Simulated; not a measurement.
# MgO (Fm-3m): H_O, q = +2, part 2 of 2

One charge state (+2) of a hydrogen on a lattice site in MgO (Fm-3m), run in a cell of 54 host atoms with 1 O taken out and 1 H put in.

Plane-wave PAW DFT, r2SCAN; relaxation and single points of a defect supercell at fixed charge in a uniform background.

So far: Starting point; Geometry, r2SCAN.

## Step 3: Levels and charges at this geometry

Level of this step: plane-wave PAW DFT, r2SCAN; single point of a charged defect supercell on the structure relaxed with r2SCAN.

The relaxed structure is kept and the sampling changed to a 2×2×2 shifted mesh. This run also reports how far each state near the gap is spread, and the spin density at the nuclei.

The sampling is now a 2×2×2 shifted mesh.

Input file qp2_M1.point/input.yaml:

```yaml
crystal:
  checkpoint: "../qp2_M1.relax.run"
  host: checkpoint
total_charge: 2
basis:
  ecutwfc: 500
  xc_grid: 2
hamiltonian:
  xc: r2scan
kpoints:
  mp_grid: { grid: [2, 2, 2], shift: [0.5, 0.5, 0.5] }
magnetization:
  spin_polarized: true
  initial_magnetization: 1
  spin_locking: { lock_magnetization: hard }
scf:
  occupations: { method: fermi_dirac, width: 0.01 }
  max_iter: 60
output:
  forces: true
  eigenvalues: true
  charged_corrections:
    epsilon: 3.23
    static_epsilon: 10.09
    defect_position: [0.5, 0.5, 0.5]
  eigenstates: { localisation: true }
  populations: true
  efg: {}
checkpoint:
  read: "../qp2_M1.relax.run"
  write: "../qp2_M1.point.run"
  compress: false
  write_wavefunctions: false
  write_every: 100000
```

Command:

```
> dft run input.yaml --threads 4 --pin off --max-ram 7536MiB --backend cpu --events-out ev --progress --plain --runs-dir out
```

Numbers of over 12 decimals in the logs are rounded to 6 here.

The log of the run:

```text
[...]
crystal.checkpoint: the structure is that of <dir>, a `relax` run, at its step 6: its result, under r2scan at a charge of 2 e; 54 atoms read, 0 with a starting moment; crystal.structure_sha256 for this input is
[...]
Crystal: 54 atoms, lattice volume = 501.666 Å³
Basis set: ecut = 500 eV, 12675 PW (Γ), exchange–correlation on 144×144×144 points (8 copies of the dense FFT grid, shifted against one another)
Bands: 267, of which v1, the nominal top of the filled ones, is band 213 counted from 1 (212 counted from 0)
Symmetry: 1 space group operations
[...]
k-points: 4 of 8 (time reversal used)
[...]
Stability of the state it starts from, as read at its close in the collinear treatment: not read, because the mixer in use, unlike msr1, does not test its closes by its own steps (another_mixer); its run was given moments
Starting moments: Σ|m| = 1 μB on 54 of 54 sites; this step starts from the density that it was given
[...]
SCF iter  13: F=-66917.791486 eV  HF=-66917.791486 eV  |F-HF|=1.73e-9  |Δ(HF+E_count)|=   1.02e-8  Δρ=8.78e-7 (↑7.34e-7 ↓8.78e-7)  dr2=7.18e-9  dr2_τ=1.34e-10  dr2_m=2.05e-10  M=1.000 μB ∫|m|=1.148 μB  ethr=6.12e-12  ⟨swp⟩=2.0  Hψ=3870  notcnv=0
SCF 1 converged in 13 iterations: F = -66917.791486 eV  dr2 = 7.18e-9
[...]
this state was not tested for a lower state beside it, because the mixer in use, unlike msr1, does not test its closes by its own steps (another_mixer; see scf.mixing.algorithm and scf.lower_state_search)
SCF converged after 13 iterations
Magnetization: 1.0000 μB (213.0000 up, 212.0000 down)
Absolute magnetization: 1.1479 μB (∫|ρ↑−ρ↓|, with the PAW one-centre terms)
[...]
Per-site moments (μB) at R_I (Å): [(-0.000664899, 0.861804), (0.041622, 0.863968), (-0.000450901, 0.866093), [... 51 left out ...]
Free energy (F): -66917.791486 eV
[...]
Internal energy: -66917.786437 eV  (E = F + TS)
E sigma→0 (E₀):  -66917.788962 eV
Entropy (-TS):   -0.005050 eV (-0.094 meV/atom)
Fermi energy:    7.450661 (↑ 10.682889, ↓ 7.437203) eV
[...]
--- Forces (eV/Å), atoms counted from 1 ---
  atom   1  Mg     0.00043058    -0.00043372    -0.00084554
  atom   2  O     -0.02451584     0.02170043    -0.01275728
  [... 7 atoms left out ...]
  atom  10  O      0.02138432     0.00967047     0.02258287
  [... 1 atom left out ...]
  atom  12  O     -0.00456684     0.00515344     0.00152005
  [... 3 atoms left out ...]
  atom  16  O     -0.00850256    -0.00492267     0.01314657
  [... 11 atoms left out ...]
  atom  28  H      0.00156307    -0.00617027     0.00092873
  atom  29  Mg     0.00369468    -0.05990153     0.01864478
  [... 3 atoms left out ...]
  atom  33  Mg    -0.03227157     0.00050820    -0.05311580
  [... 1 atom left out ...]
  atom  35  Mg    -0.02211996     0.04368893    -0.00366149
  [... 9 atoms left out ...]
  atom  45  Mg     0.02125108    -0.04299523    -0.00014605
  [... 1 atom left out ...]
  atom  47  Mg     0.03222198    -0.00822422     0.05085946
  [... 3 atoms left out ...]
  atom  51  Mg    -0.00534678     0.05867196    -0.01577165
  [... 3 atoms left out ...]
  max |Σ_I F_I| component: 3.14e-2 eV/Å
--- PAW observables at the nuclei: V_zz in 10²¹ V/m², potentials from the cell's mean, atoms counted from 1 ---
  [... 18 lines on atoms farther from the defect left out ...]
  atom  10  O  V_zz =    -0.854741   η = 0.0175   by run symmetry: allowed
            electrostatic potential = -624.051802 V   contact ρ = 2149.920121 e/Å³   contact ρ_s (e/Å³): all electrons +0.023461, valence +0.082938
  [... 2 lines on atoms farther from the defect left out ...]
  atom  12  O  V_zz =    -0.912694   η = 0.4132   by run symmetry: allowed
[...]
atom  16  O  V_zz =    -0.849066   η = 0.5863   by run symmetry: allowed
[...]
atom  28  H  V_zz =    +0.006675   η = 0.3024   by run symmetry: allowed
[...]
atom  29  Mg V_zz =    +1.235398   η = 0.0177   by run symmetry: allowed
[...]
atom  33  Mg V_zz =    +1.239343   η = 0.0077   by run symmetry: allowed
[...]
atom  35  Mg V_zz =    +1.234809   η = 0.0120   by run symmetry: allowed
[...]
atom  45  Mg V_zz =    +1.235976   η = 0.0089   by run symmetry: allowed
[...]
atom  47  Mg V_zz =    +1.231367   η = 0.0095   by run symmetry: allowed
[...]
atom  51  Mg V_zz =    +1.235374   η = 0.0192   by run symmetry: allowed
[...]
--- Charged-cell corrections in eV (Makov–Payne, q = +2.000 e, ε = 3.230 of the electrons, 10.090 with the ions) ---
[...]
E_corr1          = +3.241013  (monopole, q²α_M/2εL)
  F Makov-Payne    = n/a  (the rows are of the electrons' constant alone; dft place-levels tells what screens the charge)
[...]
--- Band table (eV; the first three rows and the last of 8) ---
[...]
[... further k-points left out ...]
--- Löwdin populations: 54 sites ---
  site symbol       q [e]    m [muB]
     0     Mg      8.4254    -0.0023
     1      O      7.3842     0.0457
  [... 7 atoms left out ...]
     9      O      7.3876     0.0350
  [... 1 atom left out ...]
    11      O      7.3892     0.0329
  [... 3 atoms left out ...]
    15      O      7.3919     0.0288
  [... 11 atoms left out ...]
    27      H      1.6719    -0.0004
    28     Mg      8.4412    -0.0015
  [... 3 atoms left out ...]
    32     Mg      8.4415    -0.0015
  [... 1 atom left out ...]
    34     Mg      8.4411    -0.0015
  [... 9 atoms left out ...]
    44     Mg      8.4411    -0.0015
  [... 1 atom left out ...]
    46     Mg      8.4414    -0.0015
  [... 3 atoms left out ...]
    50     Mg      8.4412    -0.0015
  [... 3 atoms left out ...]
  spilling = 0.008416 (of n_electrons = 425.000000)
```

The job ended after 3 min (4 threads of Arm Neoverse V1, shared host; peak memory 3.9 GiB; 11 min of CPU time).

Under r2SCAN at a 2×2×2 shifted mesh the largest force component on this structure is 0.06 eV/Å.

States next to the filling edge at the first k-point, on the run's own zero (eigenstates.tsv). The participation number counts the atoms that a state is spread over, of 54; bands count from 0.

```
spin  band  energy (eV)  occupation  participation  largest share on  share
down   205        7.120        1.00           27.0               O24   0.05
down   206        7.132        1.00           23.0               O20   0.08
down   207        7.135        1.00           22.4                O8   0.09
down   208        7.242        1.00           31.0                O8   0.04
down   209        7.291        1.00           27.2                O2   0.05
down   210        7.297        1.00           27.1               O12   0.05
down   211        7.573        0.00           26.9               O36   0.05
down   212        7.581        0.00           26.7                O8   0.06
down   213       13.917        0.00           51.2               H28   0.05
down   214       14.960        0.00           16.3               H28   0.20
down   215       15.092        0.00            9.3               H28   0.27
  up   207        7.033        1.00           24.4               O20   0.07
  up   208        7.187        1.00           26.6               O12   0.06
  up   209        7.191        1.00           26.8                O2   0.06
  up   210        7.208        1.00           31.0               O48   0.04
  up   211        7.461        1.00           27.1                O8   0.05
  up   212        7.464        1.00           27.3               O20   0.05
  up   213       13.896        0.00           51.3               H28   0.04
  up   214       14.947        0.00           16.3               H28   0.20
  up   215       15.078        0.00            9.4               H28   0.27
  up   216       15.094        0.00            9.4               H28   0.27
  up   217       16.117        0.00           48.7               H28   0.06
```

Löwdin populations of the atoms near the centre, and their excess over far atoms of the same element, which can also hold differences between inequivalent host sites (the log counts sites from 0):

```
atom  distance from the centre (Å)  electrons  excess
 H28                          0.01      1.672       -
Mg33                          2.18      8.442   0.010
Mg29                          2.19      8.441   0.010
Mg47                          2.19      8.441   0.010
Mg35                          2.19      8.441   0.010
Mg45                          2.20      8.441   0.010
Mg51                          2.20      8.441   0.010
 O10                          2.94      7.388   0.005
```

The largest moments in the atoms' spheres: O8 0.05, O48 0.05, O4 0.05, O18 0.05, O52 0.05, O38 0.05 μB.

Isotropic hyperfine couplings from the contact spin densities (Fermi contact term with core polarisation, no dipolar part), the largest:

```
atom  isotope  distance from the centre (Å)  contact spin density (e/Å³)  A (MHz)
  O8      17O                          5.15                       0.0449     -4.0
 O48      17O                          5.14                       0.0446     -4.0
 O18      17O                          4.22                       0.0401     -3.6
 O38      17O                          4.22                       0.0398     -3.6
 O50      17O                          4.22                       0.0397     -3.6
  O4      17O                          5.14                       0.0396     -3.6
  O6      17O                          4.21                       0.0396     -3.6
 O52      17O                          5.14                       0.0396     -3.6
 O14      17O                          4.21                       0.0390     -3.5
 O42      17O                          4.22                       0.0386     -3.5
```

From the caveats of place-levels on the r2SCAN run of this state at a 2×2×2 shifted mesh, each cut to its opening words:

- charge +2 (1 μB): it parts from the run at its places by a charge that spreads by about 2.6 Å along one vector (1.3 Å or more is wide), by its potential at epsilon 3.23, taken [...]
- charge +2 (1 μB): a band-filling correction moves a carrier to the host's band edge, which changes its energy by -0.690 eV
- charge +2 (1 μB): its alignment with the host at atomic sites is doubtful: the cell is too small to show whether the defect's potential has decayed: take a larger one
- charge +2 (1 μB): its moments are held at its close (magnetization.spin_locking), by a field of 0.013 eV a Bohr magneton, and its energy and levels are of the state that this [...]
- charge +2 (1 μB): flagged: stability check not made

## Step 4: Outcome

| Property | Result |
| --- | --- |
| charge | +2 |
| total moment | 1.00 μB, locked in the input |
| energy gained in the first finished relaxation of this state as set up | 1.40 eV, from the randomly displaced start |
| largest displacement from the ideal sites | 0.09 Å |
| neighbours of H28 | Mg 2.19, Mg 2.19, Mg 2.19, Mg 2.19, Mg 2.19, Mg 2.19 Å |
| move of H28 off its site | 0.00 Å |
| states at the filling edge | filled in part |
| largest moment in an atom's sphere | 0.05 μB on O8; 1 other comes within a tenth of that |

In words: At charge +2 the cell relaxes by 1.40 eV from its start (a figure that depends in part on that start) in its first finished relaxation; after the last one (r2SCAN) atoms stand up to 0.09 Å from the ideal sites. place-levels (r2SCAN) holds charge +2 at 1 μB, and puts (+2/+1) at 0.00 eV (with band filling) above the valence top, with a gap of 5.68 eV. The energy fell by 1.400 eV from the randomly displaced start; against the sites as typed, Mg35 ends farthest off, by 0.09 Å, once the mean shift is taken out. Against a neutral run at the same places, place-levels reads the difference in charge as wide (2.60 Å where it is widest against the cell, wide from 1.26 Å); the carrier so read can be that of either run. Under r2SCAN at a 2×2×2 shifted mesh, some levels at the filling edge are filled in part, under a smearing of 0.01 eV. Under r2SCAN at a 2×2×2 shifted mesh, the place-levels run that reads this state adds a band-filling term of -0.69 eV, which it does where it finds carriers beyond a band edge of the host. Under r2SCAN the spin or a carrier reads as spread out; as far as it is, those hyperfine couplings shrink as the cell grows and aren't those of a centre alone. What this leaves open: the images are only 8.9 Å apart; r2SCAN makes the gap too small and tends to spread out bound carriers.

[Logs are printed without paths, hosts, clocks, repeated set-up lines and the standing remarks that a program may print on its own settings, such as how far it seeks lower states.]

[Hosts, paths, dates, database ids (printed as entryN), source tags and the programs' standing remarks are cut or masked in the printed files.]

[A defect's name tells the site on which it was built; relaxed atoms can leave that site.]

[For some hosts the program warned that the k-mesh of the response run may be too coarse for force constants and the static dielectric constant; such warnings are not shown here.]
